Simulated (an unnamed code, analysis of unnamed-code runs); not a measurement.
# Can an added electron hop between Fe atoms in FeSO4 (Pnma)?

Aim: the energy barrier that a trapped electron meets when it moves from one Fe atom to another one nearby in FeSO4 (Pnma). The model is a cell of 48 host atoms.

Main program and level: unnamed code; plane-wave PAW DFT, PBEsol+U; relaxation of all atoms of a supercell at fixed charge in a uniform background; PAW set soft_1.

### 1. The starting structure

The cell holds 48 atoms: 8 Fe, 8 S and 32 O. Its edges and angles: a = 8.316 Å, b = 9.993 Å, c = 11.065 Å, α = 46.2°, β = 60.1°, γ = 73.7°. It derives from FeSO4 (space group Pnma). Nearest the centre at fractional (0.250, 0.250, 0.750): O43 at 1.42 Å, O35 at 1.42 Å, S13 at 2.30 Å, S9 at 2.30 Å, O21 at 2.38 Å, O17 at 2.38 Å, Fe7 at 2.41 Å, Fe8 at 2.41 Å.

Hubbard terms: Fe d 5.0 eV. They were chosen, not fitted, to curb self-interaction in the shells named, the trial site's among them. The two sites are Fe8 and Fe7. The cell's shortest repeat is 8.3 Å. The host's moments were started antiferromagnetic in the unit cell, high spin; both sites carry the same spin direction.

### 2. The cell without the carrier

The neutral cell is relaxed first, from small random displacements, so that bond lengths and moments with the carrier can be set beside those of a relaxed cell without it.

File neutral.relax/input.yaml:

```yaml
crystal:
  lattice:
    - [-2.4e-07, 6.77270779, 4.82616503]
    - [8.75003942, -3.1e-07, 4.82616503]
    - [8.75003918, 6.77270748, 0.0]
  atoms:
    - { symbol: Fe, position: [0.25, 0.25, 0.25], spin: 4.0 }
    - { symbol: Fe, position: [0.75, 0.75, 0.75], spin: 4.0 }
    - { symbol: Fe, position: [0.25, 0.75, 0.25], spin: 4.0 }
    - { symbol: Fe, position: [0.75, 0.25, 0.75], spin: 4.0 }
    - { symbol: Fe, position: [0.0, 0.5, 0.0], spin: -4.0 }
    - { symbol: Fe, position: [0.5, 0.0, 0.5], spin: -4.0 }
    - { symbol: Fe, position: [0.0, 0.0, 0.0], spin: -4.0 }
    - { symbol: Fe, position: [0.5, 0.5, 0.5], spin: -4.0 }
    - { symbol: S, position: [0.225045, 0.297908, 0.524955] }
    - { symbol: S, position: [0.725045, 0.797908, 0.024955] }
    - { symbol: S, position: [0.297908, 0.725045, 0.952092] }
    - { symbol: S, position: [0.797908, 0.225045, 0.452092] }
    - { symbol: S, position: [0.274955, 0.202092, 0.975045] }
    - { symbol: S, position: [0.774955, 0.702092, 0.475045] }
    - { symbol: S, position: [0.202092, 0.774955, 0.547908] }
    - { symbol: S, position: [0.702092, 0.274955, 0.047908] }
    - { symbol: O, position: [0.050822, 0.179651, 0.699178] }
    - { symbol: O, position: [0.550822, 0.679651, 0.199178] }
    - { symbol: O, position: [0.179651, 0.550822, 0.070349] }
    - { symbol: O, position: [0.679651, 0.050822, 0.570349] }
    - { symbol: O, position: [0.449178, 0.320349, 0.800822] }
    - { symbol: O, position: [0.949178, 0.820349, 0.300822] }
    - { symbol: O, position: [0.320349, 0.949178, 0.429651] }
    - { symbol: O, position: [0.820349, 0.449178, 0.929651] }
    - { symbol: O, position: [0.315787, 0.216263, 0.434213] }
    - { symbol: O, position: [0.815787, 0.716263, 0.934213] }
    - { symbol: O, position: [0.216263, 0.815787, 0.033737] }
    - { symbol: O, position: [0.716263, 0.315787, 0.533737] }
    - { symbol: O, position: [0.184213, 0.283737, 0.065787] }
    - { symbol: O, position: [0.684213, 0.783737, 0.565787] }
    - { symbol: O, position: [0.283737, 0.684213, 0.466263] }
    - { symbol: O, position: [0.783737, 0.184213, 0.966263] }
    - { symbol: O, position: [0.197863, 0.640757, 0.734197] }
    - { symbol: O, position: [0.697863, 0.140757, 0.234197] }
    - { symbol: O, position: [0.140757, 0.197863, 0.927182] }
    - { symbol: O, position: [0.640757, 0.697863, 0.427182] }
    - { symbol: O, position: [0.484197, 0.677183, 0.947863] }
    - { symbol: O, position: [0.984197, 0.177183, 0.447863] }
    - { symbol: O, position: [0.177183, 0.484197, 0.390757] }
    - { symbol: O, position: [0.677183, 0.984197, 0.890757] }
    - { symbol: O, position: [0.302137, 0.859243, 0.765803] }
    - { symbol: O, position: [0.802137, 0.359243, 0.265803] }
    - { symbol: O, position: [0.359243, 0.302137, 0.572818] }
    - { symbol: O, position: [0.859243, 0.802137, 0.072818] }
    - { symbol: O, position: [0.015803, 0.822817, 0.552137] }
    - { symbol: O, position: [0.515803, 0.322817, 0.052137] }
    - { symbol: O, position: [0.322817, 0.015803, 0.109243] }
    - { symbol: O, position: [0.822817, 0.515803, 0.609243] }
basis:
  ecutwfc: 420
  xc_grid: 2
hamiltonian:
  xc: pbesol
  hubbard:
    sites: [{ species: Fe, l: d, u_eff: 5.0 }]
    projectors: ortho-atomic
  pseudopotentials: { kind: paw, paw: { folder: soft_1 }, xc_functional: pbe }
kpoints:
  mp_grid: { grid: [1, 1, 1] }
magnetization:
  spin_polarized: true
  initial_magnetization: 0
  spin_locking: { lock_magnetization: hard }
scf:
  occupations: { method: fermi_dirac, width: 0.01 }
  max_iter: 120
  lower_state_search: "off"
output:
  forces: true
relax:
  f_tol: 0.02
  max_steps: 70
  random_displacement: { amplitude: 0.04, seed: 8387 }
checkpoint:
  write: "../neutral.relax.run"
  compress: false
  write_wavefunctions: true
  write_every: 100000
```

Launch:

```console
dft run input.yaml --threads 32 --pin off --max-ram 84787MiB --backend cuda --events-out ev --progress --plain --runs-dir out --max-vram 78GiB
```

Numbers of over 12 decimals in the logs are rounded to 6 here.

What it wrote:

```text
[... repeated set-up lines and file paths are left out, and long positions are rounded to six places ...]
Engine: dft, aarch64-unknown-linux-gnu
Pseudopotentials: kind: paw
Pseudopotential: Fe, paw, valence charge 16, recommended cutoff 420 eV (normal), soft_1/Fe.paw
Pseudopotential: S, paw, valence charge 6, recommended cutoff 420 eV (normal), soft_1/S.paw
Pseudopotential: O, paw, valence charge 6, recommended cutoff 420 eV (normal), soft_1/O.paw
Functional definition: PBEsol
  exchange = pbesol_x
  correlation = pbesol_c
[...]
Crystal: 48 atoms, lattice volume = 572.011 Å³
Basis set: ecut = 420 eV, 11187 PW (Γ), exchange–correlation on 120×144×150 points (8 copies of the dense FFT grid, shifted against one another)
Bands: 232, of which v1, the nominal top of the filled ones, is band 184 counted from 1 (183 counted from 0)
Symmetry: 1 space group operations
k-points: 1
Non-local potential: Fe, projectors of the file, l = 0: 3, l = 1: 2, l = 2: 3, l = 3: 1
Non-local potential: S, projectors of the file, l = 0: 2, l = 1: 2, l = 2: 1
Non-local potential: O, projectors of the file, l = 0: 2, l = 1: 2, l = 2: 1
PAW form: soft (Blöchl's): semilocal exchange-correlation on the pseudo side does not see the compensation charge
PAW frozen core: Fe, regenerated for the run's functional, and the local potential with it (the file was generated under x = pbe(κ = 0.804, μ = 0.219515), c = pbe(β = 0.066725))
[...]
Internal energy: -60589.172039 eV  (E = F + TS)
E sigma→0 (E₀):  -60589.172039 eV
Fermi energy:    7.392437 (↑ 7.392449, ↓ 7.392426) eV
--- Per-component energies (eV) ---
  E_band       = -4132.882680
  E_kinetic    = 8913.776957
  E_local      = -40716.581443  (includes V_loc(G=0)·N_el)
  E_nonlocal   = 4361.549699
  E_hartree    = 16092.391557
  E_xc         = -3812.306384
  E_vxc        = -4653.915451  (∫ρ·V_xc dr)
  E_hubbard    = 4.993524  (on-site DFT+U / exact-exchange correction)
  E_vhub       = -114.204699  (the Hubbard potential's part of the band-sum identity)
  E_paw        = -20612.291746  (= ΣΔE_a)
  E_vpaw       = -4108.311219  (= ΣTr[D̂ρ^β])
  E_aug_tail   = 0.016374  (compensation charges beyond the density's cutoff)
  E_ewald      = -24823.779000
  E_core_change = 3.058424  (= ΣΔE_core)
  E_smearing   = -0.000000  (= −TS)
  E_closure    = 0.000000  (closes the sum)
  Σ components = -60589.172039   (vs F -60589.172039, Δ=0.00e0)
--- Forces (eV/Å), atoms counted from 1 ---
  atom   1  Fe    -0.00089084    -0.00006418    -0.00027827
  atom   2  Fe    -0.00061199     0.00020134     0.00002555
  [... 4 atoms left out ...]
  [... 42 more lines of this table ...]
  max |Σ_I F_I| component: 8.05e-5 eV/Å
--- Band table (eV) ---
  k-point 0 ↑: bands = ["-82.3341", "-82.3337", "-82.3331", "-82.3328", "-78.0769", "-78.0767", "-78.0764", "-78.0757", "-49.5809", [... rest cut ...]
  k-point 0 ↓: bands = ["-82.3341", "-82.3340", "-82.3337", "-82.3330", "-78.0768", "-78.0765", "-78.0758", "-78.0756", "-49.5810", [... rest cut ...]
Occupation matrices written to <dir>
--- Relaxed structure (5 steps of the walk, 5 accepted, 0 SCFs on fresh bases) ---
  F+E_penalty+E_count = -60589.17203919 eV   max|allowed force component| = 8.090e-3 eV/Å
  atoms:
    - { symbol: Fe, position: [0.250666, 0.250897, 0.249453] }
    - { symbol: Fe, position: [0.750699, 0.750847, 0.749423] }
    [... 4 atoms left out ...]
  [... 42 more lines of this table ...]
[key lines of the parts left out:]
SCF converged after 13 iterations
Magnetization: 0.0000 μB (184.0000 up, 184.0000 down)
Free energy (F): -60589.172039 eV
```

Wall time 5.1 s (1 × NVIDIA GB200 with 32 threads of Arm Neoverse V2, shared host); peak memory 1.3 GiB; 19 s of CPU time.

The largest displacement from an ideal site is 0.011 Å.

### 3. The electron on the first site

The nearest neighbour or neighbours of the site start displaced and the site's starting moment is changed by the carrier's spin, since a carrier doesn't trap itself in the undistorted lattice.

File A.relax/input.yaml:

```yaml
crystal:
  lattice:
    - [-2.4e-07, 6.77270779, 4.82616503]
    - [8.75003942, -3.1e-07, 4.82616503]
    - [8.75003918, 6.77270748, 0.0]
  atoms:
    - { symbol: Fe, position: [0.250666, 0.250897, 0.249453], spin: 4.0 }
    - { symbol: Fe, position: [0.750699, 0.750847, 0.749423], spin: 4.0 }
    - { symbol: Fe, position: [0.250764, 0.750855, 0.249421], spin: 4.0 }
    - { symbol: Fe, position: [0.75083, 0.250761, 0.749474], spin: 4.0 }
    - { symbol: Fe, position: [0.000709, 0.500858, -0.000559], spin: -4.0 }
    - { symbol: Fe, position: [0.500629, 0.00077, 0.499498], spin: -4.0 }
    - { symbol: Fe, position: [0.000557, 0.00077, -0.000326], spin: -4.0 }
    - { symbol: Fe, position: [0.50073, 0.500738, 0.499466], spin: -3.0 }
    - { symbol: S, position: [0.225169, 0.298471, 0.525016] }
    - { symbol: S, position: [0.725166, 0.798547, 0.024909] }
    - { symbol: S, position: [0.298371, 0.725387, 0.951784] }
    - { symbol: S, position: [0.798409, 0.225272, 0.451788] }
    - { symbol: S, position: [0.276206, 0.203154, 0.974004] }
    - { symbol: S, position: [0.776181, 0.703034, 0.474036] }
    - { symbol: S, position: [0.202988, 0.776356, 0.547077] }
    - { symbol: S, position: [0.70297, 0.276284, 0.04723] }
    - { symbol: O, position: [0.051284, 0.179291, 0.698932] }
    - { symbol: O, position: [0.554034, 0.688792, 0.182926] }
    - { symbol: O, position: [0.17913, 0.551534, 0.070963] }
    - { symbol: O, position: [0.679284, 0.051358, 0.570924] }
    - { symbol: O, position: [0.447394, 0.312732, 0.815997] }
    - { symbol: O, position: [0.950037, 0.822299, 0.300135] }
    - { symbol: O, position: [0.322221, 0.9502, 0.427923] }
    - { symbol: O, position: [0.822089, 0.450202, 0.928077] }
    - { symbol: O, position: [0.316512, 0.217918, 0.433596] }
    - { symbol: O, position: [0.816692, 0.718071, 0.933421] }
    - { symbol: O, position: [0.2179, 0.816817, 0.032329] }
    - { symbol: O, position: [0.729863, 0.306489, 0.534192] }
    - { symbol: O, position: [0.184871, 0.283868, 0.06526] }
    - { symbol: O, position: [0.684615, 0.783522, 0.565515] }
    - { symbol: O, position: [0.27149, 0.695047, 0.464763] }
    - { symbol: O, position: [0.783556, 0.184877, 0.966665] }
    - { symbol: O, position: [0.198981, 0.642825, 0.733121] }
    - { symbol: O, position: [0.699079, 0.142716, 0.233229] }
    - { symbol: O, position: [0.14265, 0.19919, 0.925497] }
    - { symbol: O, position: [0.650967, 0.710722, 0.421324] }
    - { symbol: O, position: [0.484363, 0.676722, 0.947889] }
    - { symbol: O, position: [0.984415, 0.176772, 0.447868] }
    - { symbol: O, position: [0.176604, 0.484491, 0.391524] }
    - { symbol: O, position: [0.676546, 0.984538, 0.89142] }
    - { symbol: O, position: [0.302253, 0.858966, 0.765793] }
    - { symbol: O, position: [0.802336, 0.358793, 0.265778] }
    - { symbol: O, position: [0.350529, 0.290682, 0.577646] }
    - { symbol: O, position: [0.858661, 0.80251, 0.073469] }
    - { symbol: O, position: [0.017017, 0.825026, 0.550903] }
    - { symbol: O, position: [0.516961, 0.324789, 0.051165] }
    - { symbol: O, position: [0.324662, 0.017151, 0.107654] }
    - { symbol: O, position: [0.824822, 0.517074, 0.607537] }
total_charge: -1
basis:
  ecutwfc: 420
  xc_grid: 2
hamiltonian:
  xc: pbesol
  hubbard:
    sites: [{ species: Fe, l: d, u_eff: 5.0 }]
    projectors: ortho-atomic
  pseudopotentials: { kind: paw, paw: { folder: soft_1 }, xc_functional: pbe }
kpoints:
  mp_grid: { grid: [1, 1, 1] }
magnetization:
  spin_polarized: true
  initial_magnetization: 1
  spin_locking: { lock_magnetization: hard }
scf:
  occupations: { method: fermi_dirac, width: 0.01 }
  max_iter: 120
  lower_state_search: "off"
output:
  forces: true
relax:
  f_tol: 0.015
  max_steps: 70
  escape_saddle: false
checkpoint:
  write: "../A.relax.run"
  compress: false
  write_wavefunctions: true
  write_every: 100000
```

What it wrote:

```text
[...]
Crystal: 48 atoms, lattice volume = 572.011 Å³
Basis set: ecut = 420 eV, 11187 PW (Γ), exchange–correlation on 120×144×150 points (8 copies of the dense FFT grid, shifted against one another)
Bands: 233, of which v1, the nominal top of the filled ones, is band 185 counted from 1 (184 counted from 0)
Symmetry: 1 space group operations
[...]
k-points: 1
[...]
Starting moments: Σ|m| = 31 μB on 8 of 48 sites
[...]
SCF iter   1: F=—  HF=-60638.034957 eV  |Δ(HF+E_count)|=         —  Δρ=2.27e-1 (↑2.27e-1 ↓2.22e-1)  dr2=9.92e2  dr2_m=8.29e1  M=1.000 μB ∫|m|=10.631 μB  Hψ=2040
[...]
spin=Collinear: Kerker preconditioning applied to the charge; magnetization (m = ρ↑ − ρ↓) channel mixes plain (no charge-response kernel on spin).
SCF iter   2: F=—  HF=-60585.273805 eV  |Δ(HF+E_count)|=    5.28e1  Δρ=9.69e-2 (↑9.69e-2 ↓7.64e-2)  dr2=1.05e2  dr2_m=1.12e1  M=1.000 μB ∫|m|=30.297 μB  Hψ=1310
SCF iter   3: F=—  HF=-60576.737461 eV  |Δ(HF+E_count)|=    8.54e0  Δρ=1.04e-1 (↑1.04e-1 ↓5.15e-2)  dr2=1.25e2  dr2_m=1.21e1  M=1.000 μB ∫|m|=30.214 μB  Hψ=1019
[...]
SCF iter  93: F=-60579.012292 eV  HF=-60579.012292 eV  |Δ(HF+E_count)|=   1.14e-5  Δρ=2.34e-5 (↑2.34e-5 ↓1.58e-5)  dr2=3.63e-6  dr2_m=5.33e-7  M=1.000 μB ∫|m|=30.445 μB  Hψ=1449
SCF 1 converged in 93 iterations: F = -60579.012292 eV  dr2 = 3.63e-6
[...]
relax step   1: F+E_penalty+E_count = -60579.01229169 eV  Δ(F+E_penalty+E_count) = +0.000e0 eV  max|allowed force component| = 4.030e0 eV/Å  Δτ_max = 0.0000 Å  (93 SCF iters, dr2 threshold 5.63e-6 eV, accepted)
[...]
relax step   2: F+E_penalty+E_count = -60579.58422039 eV  Δ(F+E_penalty+E_count) = -5.719e-1 eV  max|allowed force component| = 1.985e0 eV/Å  Δτ_max = 0.0328 Å  (5 SCF iters, dr2 threshold 1.00e-4 eV, accepted)
relax step   3: F+E_penalty+E_count = -60579.87469863 eV  Δ(F+E_penalty+E_count) = -2.905e-1 eV  max|allowed force component| = 2.295e-1 eV/Å  Δτ_max = 0.0418 Å  (7 SCF iters, dr2 threshold 1.00e-4 eV, accepted)
relax step   4: F+E_penalty+E_count = -60579.88546067 eV  Δ(F+E_penalty+E_count) = -1.076e-2 eV  max|allowed force component| = 1.252e-1 eV/Å  Δτ_max = 0.0148 Å  (13 SCF iters, dr2 threshold 3.29e-6 eV, accepted)
relax step   5: F+E_penalty+E_count = -60579.89132644 eV  Δ(F+E_penalty+E_count) = -5.866e-3 eV  max|allowed force component| = 6.154e-2 eV/Å  Δτ_max = 0.0149 Å  (13 SCF iters, dr2 threshold 9.80e-7 eV, accepted)
relax step   6: F+E_penalty+E_count = -60579.89227885 eV  Δ(F+E_penalty+E_count) = -9.524e-4 eV  max|allowed force component| = 3.379e-2 eV/Å  Δτ_max = 0.0072 Å  (8 SCF iters, dr2 threshold 9.15e-7 eV, accepted)
relax step   7: F+E_penalty+E_count = -60579.89268331 eV  Δ(F+E_penalty+E_count) = -4.045e-4 eV  max|allowed force component| = 1.548e-2 eV/Å  Δτ_max = 0.0044 Å  (11 SCF iters, dr2 threshold 2.76e-7 eV, accepted)
[...]
SCF iter   3: F=—  HF=-60579.892780 eV  |Δ(HF+E_count)|=   4.26e-3  Δρ=2.52e-5 (↑2.47e-5 ↓2.52e-5)  dr2=9.40e-6  dr2_m=1.59e-7  M=1.000 μB ∫|m|=30.430 μB  Hψ=744
[...]
SCF iter   5: F=—  HF=-60579.892780 eV  |Δ(HF+E_count)|=   9.80e-7  Δρ=5.73e-6 (↑5.73e-6 ↓4.65e-6)  dr2=1.56e-7  dr2_m=5.34e-8  M=1.000 μB ∫|m|=30.430 μB  Hψ=746
[...]
SCF iter   9: F=—  HF=-60579.892783 eV  |Δ(HF+E_count)|=   7.51e-7  Δρ=3.30e-6 (↑3.30e-6 ↓2.99e-6)  dr2=7.00e-8  dr2_m=1.86e-8  M=1.000 μB ∫|m|=30.430 μB  Hψ=1828
[...]
SCF iter  11: F=-60579.892784 eV  HF=-60579.892784 eV  |Δ(HF+E_count)|=   4.44e-7  Δρ=2.74e-6 (↑2.74e-6 ↓2.11e-6)  dr2=3.16e-8  dr2_m=1.25e-8  M=1.000 μB ∫|m|=30.430 μB  Hψ=1455
SCF 8 converged in 11 iterations: F = -60579.892784 eV  dr2 = 3.16e-8
relax step   8: F+E_penalty+E_count = -60579.89278393 eV  Δ(F+E_penalty+E_count) = -1.006e-4 eV  max|allowed force component| = 7.142e-3 eV/Å  Δτ_max = 0.0022 Å  (11 SCF iters, accepted)
[...]
NSCF: frozen V_eff on 1 k-points
[...]
SCF converged after 11 iterations
[...]
Magnetization: 1.0000 μB (185.0000 up, 184.0000 down)
Absolute magnetization: 30.4400 μB (∫|ρ↑−ρ↓|, with the PAW one-centre terms)
[...]
Per-site moments (μB) at R_I (Å): [(3.388564, 0.826661), (3.388560, 0.826659), (3.405471, 0.833649), [... 7 left out ...]
Free energy (F): -60579.892784 eV
[...]
Internal energy: -60579.892784 eV  (E = F + TS)
E sigma→0 (E₀):  -60579.892784 eV
Fermi energy:    9.149018 (↑ 9.149090, ↓ 8.539425) eV
[...]
--- Forces (eV/Å), atoms counted from 1 ---
  atom   1  Fe     0.00155592     0.00124592    -0.00040758
  atom   2  Fe    -0.00156111    -0.00129976     0.00040809
  [... 4 atoms left out ...]
  [... 42 more lines of this table ...]
  max |Σ_I F_I| component: 2.85e-6 eV/Å
--- Band table (eV) ---
[...]
Occupation matrices written to <dir>
--- Relaxed structure (8 steps of the walk, 8 accepted, 0 SCFs on fresh bases) ---
  F+E_penalty+E_count = -60579.89278393 eV   max|allowed force component| = 7.142e-3 eV/Å
  atoms:
    - { symbol: Fe, position: [0.250735, 0.245213, 0.251417] }
    - { symbol: Fe, position: [0.750638, 0.756417, 0.747540] }
    [... 4 atoms left out ...]
  [... 42 more lines of this table ...]
```

Wall time 8.1 s (1 × NVIDIA GB200 with 32 threads); peak memory 1.2 GiB; 33 s of CPU time.

Relaxation path:

```tsv
step	energy less that of the first step (eV)	largest force component (eV/Å)
1	0.0000	4.0303
2	-0.5719	1.9854
3	-0.8624	0.2295
4	-0.8732	0.1252
5	-0.8790	0.0615
6	-0.8800	0.0338
7	-0.8804	0.0155
8	-0.8805	0.0071
```

The atoms that moved most (Å):

```tsv
atom	dx	dy	dz	length
O28	0.050	-0.058	0.022	0.080
O31	-0.050	0.058	-0.022	0.079
O30	0.041	0.015	0.054	0.070
O25	-0.041	-0.014	-0.052	0.068
O36	0.004	-0.063	-0.019	0.066
O43	-0.002	0.062	0.020	0.065
O40	-0.010	-0.035	0.053	0.064
O47	0.009	0.036	-0.053	0.064
```

The moves above count from the input, in which the site's nearest neighbours were already displaced; the distances below compare with the cell without the carrier.

Distances from Fe8 without and with the electron:

```tsv
atom	without (Å)	with (Å)
O36	2.02	2.12
O43	2.02	2.12
O28	2.15	2.20
O31	2.16	2.20
O21	2.29	2.40
O18	2.29	2.40
```

The largest changes of the moments are 0.81 μB on Fe8, -0.02 μB on Fe1 and -0.02 μB on Fe2. The largest part sits on the chosen site.

(Part 1 of 2 ends here.)

[Logs are printed without paths, hosts, clocks, repeated set-up lines and the standing remarks that a program may print on its own settings, such as how far it seeks lower states.]

[Hosts, paths, dates, database ids (printed as entryN), source tags and the programs' standing remarks are cut or masked in the printed files.]
